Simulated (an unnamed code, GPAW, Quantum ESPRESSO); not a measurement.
**Angle-resolved view of monolayer ZrHBr**

Aim: the bands that angle-resolved photoemission would see on monolayer ZrHBr, and the vacuum level.

Main program and level: unnamed code, Quantum ESPRESSO 7.5 and GPAW 26.7.0; DFT, LDA, plane-wave PAW, default files, scalar-relativistic, in the first sound run; inputs show where later runs differ.

### Step 1. The structure

Symmetry: P-3m1, No. 164, trigonal system. The conventional cell has a = 3.451 Å, b = 3.451 Å, c = 10.228 Å, α = 90.00°, β = 90.00°, γ = 120.00°. Zr has 4 H at 2.07 to 2.18 Å and 3 Br at 2.76 Å nearest. Br has 3 Zr at 2.76 Å and 1 H at 2.79 Å nearest. Nearest to H lie 4 Zr at 2.07 to 2.18 Å. Farther neighbours and most contacts between anions are not listed.

### Step 2. The crystal that the slab is cut from

The crystal itself, as given and without relaxation, is the reference for what the surface changes.

Contents of input.yaml:

```yaml
crystal:
  lattice:
    - [3.4509752346, 0.0, 0.0]
    - [-1.7254876173, 2.988632221, 0.0]
    - [0.0, 0.0, 10.228425]
  atoms:
    - { symbol: Zr, position: [0.6666666667, 0.3333333333, 0.356008] }
    - { symbol: Zr, position: [0.3333333333, 0.6666666667, 0.643992] }
    - { symbol: Br, position: [0.6666666667, 0.3333333333, 0.831187] }
    - { symbol: Br, position: [0.3333333333, 0.6666666667, 0.168813] }
    - { symbol: H, position: [0.6666666667, 0.3333333333, 0.55837] }
    - { symbol: H, position: [0.3333333333, 0.6666666667, 0.44163] }
kpoints:
  mp_grid: { grid: [12, 12, 4] }
scf:
  occupations: { method: fermi_dirac, width: 0.05 }
  n_extra_bands: 12
hamiltonian:
  xc: lda
  pseudopotentials: { kind: paw }
output:
  forces: true
  stress: true
  efg: { contact_densities: true }
  dos:
    projected: true
    de: 0.05
    e_range: [-30, 12]
    nscf_kmesh: { grid: [18, 18, 6] }
```

Started as:

```bash
dft run input.yaml --threads 8 --pin off --max-ram 14336MiB --backend cpu --events-out ev --progress --plain --runs-dir out
```

Numbers of over 12 decimals in the logs are rounded to 6 here.

Log:

```text
scf.n_extra_bands = 12 over 20 filled bands (N_el = 40.0): the run solves 32 bands
Zr: output.efg is read without spin–orbit coupling, which moves field gradients at and beside such atoms by some per cent and up to a factor of two; PAW files take it under magnetization.noncollinear and magnetization.spin_orbit
Engine: dft, x86_64-unknown-linux-gnu
Pseudopotentials: kind: paw
Pseudopotential: Zr, paw, valence charge 12, recommended cutoff 420 eV (normal), Zr.paw
Pseudopotential: Br, paw, valence charge 7, recommended cutoff 420 eV (normal), Br.paw
Pseudopotential: H, paw, valence charge 1, recommended cutoff 420 eV (normal), H.paw
Functional definition: SPW92
  exchange = slater_x
  correlation = pw_c
Crystal: 6 atoms, lattice volume = 105.493 Å³
Basis set: ecut = 420 eV, 2039 PW (Γ)
Bands: 32, of which v1, the nominal top of the filled ones, is band 20 counted from 1 (19 counted from 0)
Symmetry: 12 space group operations
Space group: P-3m1 (ITA 164), of the structure as read, at distance tolerance 4.7e-5 Å
k-points: 69 of 576
Non-local potential: Zr, projectors of the file, l = 0: 3, l = 1: 2, l = 2: 2, l = 3: 2
Non-local potential: Br, projectors of the file, l = 0: 2, l = 1: 2, l = 2: 2
Non-local potential: H, projectors of the file, l = 0: 2, l = 1: 1
PAW form: soft (Blöchl's): semilocal exchange-correlation on the pseudo side does not see the compensation charge
PAW frozen core: Zr, regenerated for the run's functional, and the local potential with it (the file was generated under x = pbe(κ = 0.804, μ = 0.219515), c = pbe(β = 0.066725))
PAW frozen core: Br, regenerated for the run's functional, and the local potential with it (the file was generated under x = pbe(κ = 0.804, μ = 0.219515), c = pbe(β = 0.066725))
PAW one-centre angular grid: Zr, 590 points (default); XC on 64 Gauss nodes
PAW one-centre angular grid: Br, 110 points (default); XC on 64 Gauss nodes
PAW one-centre angular grid: H, 110 points (default); XC on 64 Gauss nodes
Initial density: superposition of atomic densities (neutral atoms: chi_scale 0, normalization atom), corrected by the library's trained network
Initial wavefunctions: pseudopotential atomic-orbital guess
Functional: x = slater, c = lda
SCF iter   1: F=—  HF=-13579.456332 eV  |F-HF|=—  |Δ(HF+E_count)|=         —  Δρ=9.32e-3  dr2=1.18e-1  ethr=1.77e-3  ⟨swp⟩=6.0  Hψ=10775  notcnv=0  defer=42
preconditioner: auto → LDOS  [metal: Δε(μ)=0.013 eV  Ē_g=9.960 eV  σ=0.050 eV  W_gap=0.07  n_scr=24 (ndim 8)  ℏωp=17.7 eV  f_vac=0.025  D(μ)=2.29/eV (n_scr^D=6)  β→1.0]
SCF iter   2: F=—  HF=-13579.431158 eV  |F-HF|=—  |Δ(HF+E_count)|=   2.52e-2  Δρ=4.30e-3  dr2=2.88e-2  ethr=2.95e-4  ⟨swp⟩=2.7  Hψ=4097  notcnv=0  defer=277
SCF iter   3: F=—  HF=-13579.423759 eV  |F-HF|=—  |Δ(HF+E_count)|=   7.40e-3  Δρ=1.19e-3  dr2=4.00e-3  ethr=7.20e-5  ⟨swp⟩=2.0  Hψ=3713  notcnv=0  defer=277
SCF iter   4: F=—  HF=-13579.422698 eV  |F-HF|=—  |Δ(HF+E_count)|=   1.06e-3  Δρ=2.77e-4  dr2=1.36e-4  ethr=1.00e-5  ⟨swp⟩=2.0  Hψ=2629  notcnv=0  defer=277
SCF iter   5: F=—  HF=-13579.422660 eV  |F-HF|=—  |Δ(HF+E_count)|=   3.87e-5  Δρ=9.40e-5  dr2=1.95e-5  ethr=3.41e-7  ⟨swp⟩=2.1  Hψ=3219  notcnv=0  defer=277
SCF iter   6: F=—  HF=-13579.422655 eV  |F-HF|=—  |Δ(HF+E_count)|=   4.54e-6  Δρ=2.20e-5  dr2=4.97e-7  ethr=4.87e-8  ⟨swp⟩=2.0  Hψ=2580  notcnv=0  defer=277
SCF iter   7: F=-13579.422655 eV  HF=-13579.422655 eV  |F-HF|=5.09e-9  |Δ(HF+E_count)|=   2.71e-8  Δρ=3.85e-6  dr2=1.51e-8  ethr=2.50e-10  ⟨swp⟩=11.3  Hψ=11141  notcnv=0
SCF 1 converged in 7 iterations: F = -13579.422655 eV  dr2 = 1.51e-8
  greatest PAW one-centre occupation: 0.997 electrons in one spin orbital (limit 2), on the Zr atom at site 1 (counted from 0), in its partial waves of l = 0
NSCF: frozen V_eff on 202 k-points
SCF converged after 7 iterations
Free energy (F): -13579.422655 eV
Harris-Foulkes:  -13579.422655 eV  (|F-HF|=5.09e-9)
Internal energy: -13579.405354 eV  (E = F + TS)
E sigma→0 (E₀):  -13579.414004 eV
Entropy (-TS):   -0.017302 eV (-2.884 meV/atom)
Fermi energy:    9.682720 eV
--- Per-component energies (eV) ---
  E_band       = -298.496896
  E_kinetic    = 961.092583
  E_local      = -2628.923289  (includes V_loc(G=0)·N_el)
  E_nonlocal   = 313.619319
  E_hartree    = 931.618103
  E_xc         = -862.036466
  E_vxc        = -615.323193  (∫ρ·V_xc dr)
  E_paw        = -10020.515573  (= ΣΔE_a)
  E_vpaw       = -192.195065  (= ΣTr[D̂ρ^β])
  E_aug_tail   = -0.002218  (compensation charges beyond the density's cutoff)
  E_ewald      = -2275.411637
  E_core_change = 1.153824  (= ΣΔE_core)
  E_smearing   = -0.017302  (= −TS)
  E_closure    = -0.000000  (closes the sum)
  Σ components = -13579.422655   (vs F -13579.422655, Δ=0.00e0)
--- Forces (eV/Å), atoms counted from 1 ---
  atom   1  Zr    -0.00000000     0.00000000    -0.10246208
  atom   2  Zr    -0.00000000    -0.00000000     0.10246208
  atom   3  Br    -0.00000000    -0.00000000    -0.58132325
  atom   4  Br     0.00000000     0.00000000     0.58132325
  atom   5  H      0.00000000    -0.00000000    -0.00240433
  atom   6  H      0.00000000     0.00000000     0.00240433
  max |Σ_I F_I| component: 2.31e-17 eV/Å
--- Stress (GPa, compression-positive) ---
       -6.225873       0.000000       0.000000
       -0.000000      -6.225873       0.000000
        0.000000       0.000000      -6.510949
  P = ⅓ Tr σ = -6.3209 GPa (-63.209 kbar)
--- PAW observables at the nuclei: V_zz in 10²¹ V/m², potentials from the cell's mean, atoms counted from 1 ---
  atom   1  Zr V_zz =    +2.138765   η = 0.0000   by run symmetry: allowed
            electrostatic potential = -5923.556192 V   contact ρ = 488364.003903 e/Å³
  atom   2  Zr V_zz =    +2.138765   η = 0.0000   by run symmetry: allowed
            electrostatic potential = -5923.556192 V   contact ρ = 488364.003903 e/Å³
  atom   3  Br V_zz =    +4.759807   η = 0.0000   by run symmetry: allowed
            electrostatic potential = -4910.261834 V   contact ρ = 291866.898607 e/Å³
  atom   4  Br V_zz =    +4.759807   η = 0.0000   by run symmetry: allowed
            electrostatic potential = -4910.261834 V   contact ρ = 291866.898607 e/Å³
  atom   5  H  V_zz =    +0.250781   η = 0.0000   by run symmetry: allowed
            electrostatic potential = -44.266619 V   contact ρ = 2.678101 e/Å³
  atom   6  H  V_zz =    +0.250781   η = 0.0000   by run symmetry: allowed
            electrostatic potential = -44.266619 V   contact ρ = 2.678101 e/Å³
--- Band table (eV; the first three rows and the last of 69) ---
  k-point 0: bands = [... 16 lower, 6.4344, 6.4344, 8.5830, 9.8319, 9.8319, 10.1889, 10.1889, 11.6550, ... 8 higher]
  k-point 1: bands = [... 16 lower, 6.4584, 6.4584, 8.7115, 9.8357, 9.8357, 10.1775, 10.1775, 11.6619, ... 8 higher]
  k-point 2: bands = [... 16 lower, 6.4703, 6.4703, 8.8364, 9.8397, 9.8397, 10.1659, 10.1659, 11.6687, ... 8 higher]
  k-point 68: bands = [... 16 lower, 4.8210, 4.8210, 7.9685, 9.9165, 10.2850, 11.3778, 11.7615, 11.7615, ... 8 higher]
```

It took 4.4 s on 8 threads of AMD EPYC 7B13 (Zen 3), shared host; peak memory 0.71 GiB; 29 s of CPU time.

The column dr2 measures how far the density is from self-consistency, as an energy; F and HF (Harris–Foulkes) agree once it is small.

Numbers from this step:

```yaml
free_energy: -13579.4227 eV
energy_at_zero_smearing: -13579.4140 eV
smearing_term_ts: 0.01730 eV
fermi_energy: 9.683 eV
symmetry_operations: 12
pressure: -6.321 GPa
zero_of_energy: Fermi level
share_of_occupied_states_in_no_projected_shell: 0.0065 of the occupied states in the window
dos_at_the_fermi_level: 1.804 states/eV/cell
```

Simulated valence spectra by photon energy, shown to 13 eV, since a deeper line would dwarf them at some energies; the 100 % can be that line's tail at the edge; this run's widths, added to any smearing of the DOS itself: Gaussian 0.45 eV, Lorentzian 0.05 eV plus 0.05 an eV of depth. The intensity by binding energy, zero at the Fermi level; values in % of the maximum within 13 eV:

```csv
binding energy (eV),21.2 eV,40.8 eV,600 eV,1486.7 eV,5414.7 eV
-1.0,0.751,1.28,1.04,0.955,1.01
-0.5,1.49,2.62,1.89,1.51,1.32
0.0,14.5,27.6,17.0,10.6,5.33
0.5,39.8,76.1,46.5,28.3,13.6
1.0,42.7,81.5,50.0,30.7,15.6
1.5,41.5,77.3,49.1,31.5,18.9
2.0,14.0,24.5,16.4,11.3,7.76
2.5,4.52,5.35,5.07,4.76,4.66
3.0,12.0,10.6,12.8,13.1,13.2
3.5,46.0,37.1,47.9,49.8,50.0
4.0,79.4,66.7,80.9,83.4,83.6
4.5,96.9,89.2,96.7,97.3,97.2
5.0,87.6,82.5,88.6,88.6,89.2
5.5,67.1,63.4,66.8,67.3,68.9
6.0,76.0,74.7,73.3,73.0,73.7
6.5,62.1,58.6,61.7,62.5,64.5
7.0,37.2,40.0,35.8,35.4,38.3
7.5,18.2,21.9,16.6,16.6,20.2
8.0,8.17,10.2,7.57,8.05,11.2
8.5,3.67,4.70,3.89,4.23,5.86
9.0,1.88,2.62,2.44,2.68,3.66
9.5,1.25,1.96,1.94,2.18,3.10
10.0,0.923,1.65,1.71,1.97,2.94
10.5,0.717,1.48,1.61,1.89,2.96
11.0,0.576,1.39,1.58,1.90,3.12
11.5,-,1.35,1.61,1.98,3.40
12.0,-,1.35,1.71,2.13,3.81
12.5,-,1.39,1.87,2.36,4.42
```

Maxima picked by a test of local sharpness, so broad peaks and shoulders can be missing; peaks within 0.45 eV of a curve's cut are left out. Valence peaks, by row:

```csv
photon energy (eV),binding energy (eV),height (% of the maximum within 13 eV),main shell,its share (%)
21.2,6,76.09,Br 4p,66.75
21.2,4.7,100,Br 4p,70.98
21.2,1.6,43.6,Zr 4d,87.72
21.2,0.75,52.3,Zr 4d,92.09
40.8,27.65,344.8,Zr 4p,99.5
40.8,16.7,16.07,Br 4s,52.69
40.8,5.95,75,Zr 4d,42.14
40.8,4.7,94.12,Zr 4d,43.85
40.8,1.6,80.89,Zr 4d,94.79
40.8,0.75,100,Zr 4d,96.54
600,27.65,263.4,Zr 4p,99.51
600,16.7,64.79,Br 4s,91.67
600,6.05,73.42,Br 4p,71.91
600,4.7,100,Br 4p,73.34
600,1.6,51.58,Zr 4d,86.7
600,0.75,61,Zr 4d,92.3
1487,27.65,340.1,Zr 4p,99.61
1487,16.7,87.07,Br 4s,94.66
1487,6.1,73.29,Br 4p,82.01
1487,4.7,100,Br 4p,83.17
1487,1.6,33.24,Zr 4d,75.37
1487,0.8,37.12,Zr 4d,84.89
5415,27.65,447.6,Zr 4p,99.53
5415,16.7,213.4,Br 4s,97.51
5415,6.1,74.14,Br 4p,85.66
5415,4.7,100,Br 4p,87.88
5415,1.6,20.04,Zr 4d,40.79
5415,0.8,18.01,Zr 4d,57.08
```

The spectra weight each projected shell by its atomic cross section (Dirac–Hartree–Slater) and angular factor, for linear light with the analyser at 10° from the polarisation. Broadening, on top of any smearing of the DOS itself: a Gaussian of 0.45 eV and a Lorentzian of 0.05 eV plus 0.05 times the binding energy (full widths), Fermi edge at 20 K. Curves are cut 10 eV under the photon energy, above any shell that the free atom's threshold puts out of reach, or at the lower edge of the window: 11.2 eV at 21.2 eV, 29.4 eV at 40.8 eV, 29.4 eV at 600 eV, 29.4 eV at 1486.7 eV and 29.4 eV at 5414.7 eV. Dipole terms alone, which is rough above 3 keV; no background, satellites or final-state effects.

How the area divides among the shells (%):

```csv
shell,21.2 eV,40.8 eV,600 eV,1486.7 eV,5414.7 eV
Zr 4p,0.0,62.3,53.4,59.3,57.9
Zr 4d,33.5,22.0,14.4,6.9,1.7
Br 4s,0.0,1.3,10.2,12.1,22.7
Br 4p,58.3,10.4,21.4,20.9,16.4
H 1s,8.0,3.8,0.1,0.0,0.0
```

At the Fermi level the DOS is 1.80 states/eV a cell, and on the broadened curves Zr 4d holds 89 % of the total there.

### Step 3. Relaxation

System of this step: ZrHBr. The cell holds 6 atoms: 2 Br, 2 Zr and 2 H. Cell: a = 3.451 Å, b = 3.451 Å, c = 21.775 Å, α = 90.0°, β = 90.0°, γ = 120.0°. It derives from ZrHBr. How the cell was made: sheets cut from a layered crystal; 1 sheet. Regions: L1, 1 atom (1 Br); L2, 1 atom (1 Zr); L3, 1 atom (1 H); in, 2 atoms (1 H and 1 Zr); rest, 1 atom (1 Br). Vacuum lies along c.

The cut or typed positions aren't at rest, and spectra shift with geometry, so the relaxation comes first. A dispersion term is on. Its parameters are those fitted for PBE, a rough choice beside LDA, which binds strongly by itself.

Contents of input.yaml:

```yaml
crystal:
  lattice:
    - [3.450975235, 0.0, 0.0]
    - [-1.725487617, 2.988632221, 0.0]
    - [0.0, 0.0, 21.775042781]
  atoms:
    - { symbol: Br, position: [0.666666667, 0.333333333, 0.655568989] }
    - { symbol: Zr, position: [0.333333333, 0.666666667, 0.567637588] }
    - { symbol: H, position: [0.666666667, 0.333333333, 0.527418232] }
    - { symbol: H, position: [0.333333333, 0.666666667, 0.472581768] }
    - { symbol: Zr, position: [0.666666667, 0.333333333, 0.432362412] }
    - { symbol: Br, position: [0.333333333, 0.666666667, 0.344431011] }
kpoints:
  mp_grid: { grid: [12, 12, 1] }
scf:
  occupations: { method: fermi_dirac, width: 0.05 }
  n_extra_bands: 8
hamiltonian:
  xc: lda
  pseudopotentials: { kind: paw }
  dispersion: d3bj
output:
  forces: true
  write_potential: true
  volumetric_format: []
relax:
  f_tol: 0.03
  max_steps: 45
```

Log:

```text
Warning: the engine holds no damping parameters fitted to this dispersion correction and functional, so the run takes those fitted to pbe (hamiltonian.dispersion, under Limitations)
[...]
Crystal: 6 atoms, lattice volume = 224.581 Å³
Basis set: ecut = 420 eV, 4357 PW (Γ)
Bands: 28, of which v1, the nominal top of the filled ones, is band 20 counted from 1 (19 counted from 0)
Symmetry: 12 space group operations
[...]
k-points: 19 of 144
[...]
SCF iter   1: F=—  HF=-13580.853739 eV  |F-HF|=—  |Δ(HF+E_count)|=         —  Δρ=6.37e-3  dr2=1.15e-1  ethr=1.77e-3  ⟨swp⟩=8.7  Hψ=3055  notcnv=0  defer=4
[...]
SCF iter   6: F=-13580.825694 eV  HF=-13580.825694 eV  |F-HF|=2.64e-8  |Δ(HF+E_count)|=   2.35e-6  Δρ=1.57e-5  dr2=6.85e-7  ethr=4.37e-8  ⟨swp⟩=10.7  Hψ=4618  notcnv=0
SCF 1 converged in 6 iterations: F = -13580.825694 eV  dr2 = 6.85e-7
[...]
relax step   1: F+E_penalty+E_count = -13580.82569397 eV  Δ(F+E_penalty+E_count) = +0.000e0 eV  max|allowed force component| = 7.517e-1 eV/Å  Δτ_max = 0.0000 Å  (6 SCF iters, dr2 threshold 2.25e-5 eV, accepted)
[...]
iter 1 solved again at ethr=7.86e-4 eV; its pass at ethr=3.10e-3 eV (dr2=3.14e-1 eV) is discarded
[...]
SCF iter   5: F=-13580.948938 eV  HF=-13580.948939 eV  |F-HF|=1.32e-6  |Δ(HF+E_count)|=   6.44e-6  Δρ=7.08e-5  dr2=9.57e-6  ethr=8.83e-8  ⟨swp⟩=12.1  Hψ=5220  notcnv=0
SCF 2 converged in 5 iterations: F = -13580.948938 eV  dr2 = 9.57e-6
relax step   2: F+E_penalty+E_count = -13580.94893759 eV  Δ(F+E_penalty+E_count) = -1.232e-1 eV  max|allowed force component| = 1.641e-1 eV/Å  Δτ_max = 0.1949 Å  (5 SCF iters, dr2 threshold 3.53e-5 eV, accepted)
SCF iter   1: F=—  HF=-13580.954552 eV  |F-HF|=—  |Δ(HF+E_count)|=         —  Δρ=8.10e-4  dr2=3.52e-3  ethr=1.22e-4  ⟨swp⟩=3.2  Hψ=1259  notcnv=0  defer=25
[...]
SCF iter   5: F=-13580.953775 eV  HF=-13580.953775 eV  |F-HF|=6.58e-8  |Δ(HF+E_count)|=   9.68e-8  Δρ=8.65e-6  dr2=1.49e-7  ethr=4.21e-9  ⟨swp⟩=12.5  Hψ=4475  notcnv=0
SCF 3 converged in 5 iterations: F = -13580.953775 eV  dr2 = 1.49e-7
relax step   3: F+E_penalty+E_count = -13580.95377537 eV  Δ(F+E_penalty+E_count) = -4.838e-3 eV  max|allowed force component| = 4.501e-2 eV/Å  Δτ_max = 0.0214 Å  (5 SCF iters, dr2 threshold 1.68e-6 eV, accepted)
SCF iter   1: F=—  HF=-13580.954199 eV  |F-HF|=—  |Δ(HF+E_count)|=         —  Δρ=2.06e-4  dr2=3.07e-4  ethr=5.90e-6  ⟨swp⟩=2.3  Hψ=1135  notcnv=0  defer=24
[...]
SCF iter   5: F=-13580.954040 eV  HF=-13580.954040 eV  |F-HF|=7.11e-9  |Δ(HF+E_count)|=   5.49e-8  Δρ=2.25e-6  dr2=9.35e-9  ethr=2.50e-10  ⟨swp⟩=11.3  Hψ=4018  notcnv=0
SCF 4 converged in 5 iterations: F = -13580.954040 eV  dr2 = 9.35e-9
relax step   4: F+E_penalty+E_count = -13580.95404024 eV  Δ(F+E_penalty+E_count) = -2.649e-4 eV  max|allowed force component| = 9.326e-4 eV/Å  Δτ_max = 0.0064 Å  (5 SCF iters, accepted)
NSCF: frozen V_eff on 19 k-points
the band table was solved once a step of the walk had ended and its energy, with any forces and stress, was formed, with the checks that follow a solve (3398 applications of the Hamiltonian). They found nothing against the state; the energy, forces and stress were not computed again (output.eigenvalues in the input reference)
WARN: The output density's exchange-correlation potential varies sharply where the density is thin. Do not read a vacuum level from v_tot or v_xc, or from such a field of the output density. On a cell that repeats whose density bears no net charge and no dipole along the vacuum's axis use v_es (v_loc + v_h of the components); under efield.dipole_correction with no amplitude use v_es + v_field, which holds any externa [...]
SCF converged after 5 iterations
Free energy (F): -13580.954040 eV
[...]
Internal energy: -13580.936800 eV  (E = F + TS)
E sigma→0 (E₀):  -13580.945420 eV
Entropy (-TS):   -0.017240 eV (-2.873 meV/atom)
Fermi energy:    2.586588 eV
[...]
--- Forces (eV/Å), atoms counted from 1 ---
  atom   1  Br     0.00000000     0.00000000     0.00066791
  atom   2  Zr     0.00000000     0.00000000     0.00093264
  atom   3  H      0.00000000    -0.00000000     0.00022206
  atom   4  H     -0.00000000    -0.00000000    -0.00022206
  atom   5  Zr    -0.00000000    -0.00000000    -0.00093264
  atom   6  Br    -0.00000000     0.00000000    -0.00066791
  max |Σ_I F_I| component: 1.36e-17 eV/Å
--- Band table (eV; the first three rows and the last of 19) ---
  k-point 0: bands = [... 16 lower, -1.0024, -1.0024, 1.8134, 2.5773, 2.5773, 3.0914, 3.0914, 4.7049, ... 4 higher]
  k-point 1: bands = [... 16 lower, -1.1002, -1.0578, 1.8072, 2.3615, 2.6075, 2.9779, 3.2003, 4.5285, ... 4 higher]
  k-point 2: bands = [... 16 lower, -1.2311, -1.2126, 1.6317, 1.9626, 2.7491, 2.9663, 3.5262, 4.3588, ... 4 higher]
  k-point 18: bands = [... 16 lower, -2.2132, -2.2132, 0.7070, 2.9216, 3.1539, 4.7853, 4.7853, 4.8306, ... 4 higher]
--- Relaxed structure (4 steps of the walk, 4 accepted, 0 SCFs on fresh bases) ---
  F+E_penalty+E_count = -13580.95404024 eV   max|allowed force component| = 9.326e-4 eV/Å
  atoms:
    - { symbol: Br, position: [0.666667, 0.333333, 0.647897] }
    - { symbol: Zr, position: [0.333333, 0.666667, 0.564084] }
    - { symbol: H, position: [0.666667, 0.333333, 0.527223] }
    - { symbol: H, position: [0.333333, 0.666667, 0.472777] }
    - { symbol: Zr, position: [0.666667, 0.333333, 0.435916] }
    - { symbol: Br, position: [0.333333, 0.666667, 0.352103] }
```

Run time: 3 s. Hardware: 8 threads; peak memory 0.75 GiB; 19 s of CPU time.

Step by step:

```csv
step,energy less that of the first step (eV),largest force component (eV/Å)
1,0.0000,0.7517
2,-0.1232,0.1641
3,-0.1281,0.0450
4,-0.1283,0.0009
```

Forces are held to the 12 operations that the run works with; a distortion that breaks them can't arise in this run.

The atoms that moved most (Å):

```csv
atom,dx,dy,dz,length
Br6,0.000,0.000,0.167,0.167
Br1,0.000,0.000,-0.167,0.167
Zr5,0.000,0.000,0.077,0.077
Zr2,0.000,0.000,-0.077,0.077
```

The relaxed structure:

```xyz
6
Lattice="3.4510 0.0000 0.0000 -1.7255 2.9886 0.0000 0.0000 0.0000 21.7750" Properties=species:S:1:pos:R:3
Br    1.7255    0.9962   14.1080
Zr    0.0000    1.9924   12.2830
H     1.7255    0.9962   11.4803
H     0.0000    1.9924   10.2947
Zr    1.7255    0.9962    9.4921
Br    0.0000    1.9924    7.6670
```

This step gave:

* free energy: -13580.9540 eV
* energy at zero smearing: -13580.9454 eV
* smearing term TS: 0.01724 eV
* Fermi energy: 2.587 eV
* work function, upper face: 3.749 eV
* work function, lower face: 3.749 eV

The relaxation ends 21 meV an atom lower, with a largest force component of 9.3e-4 eV/Å.

(Part 1 of 6 ends here.)

[Logs are printed without paths, hosts, clocks, repeated set-up lines and the standing remarks that a program may print on its own settings, such as how far it seeks lower states.]

[Hosts, paths, dates, database ids (printed as entryN), source tags and the programs' standing remarks are cut or masked in the printed files.]

[Maps of the electrostatic potential energy from the unnamed code leave out the sawtooth potential of an applied field or a dipole correction, so their vacuum need not be flat; work functions include it.]
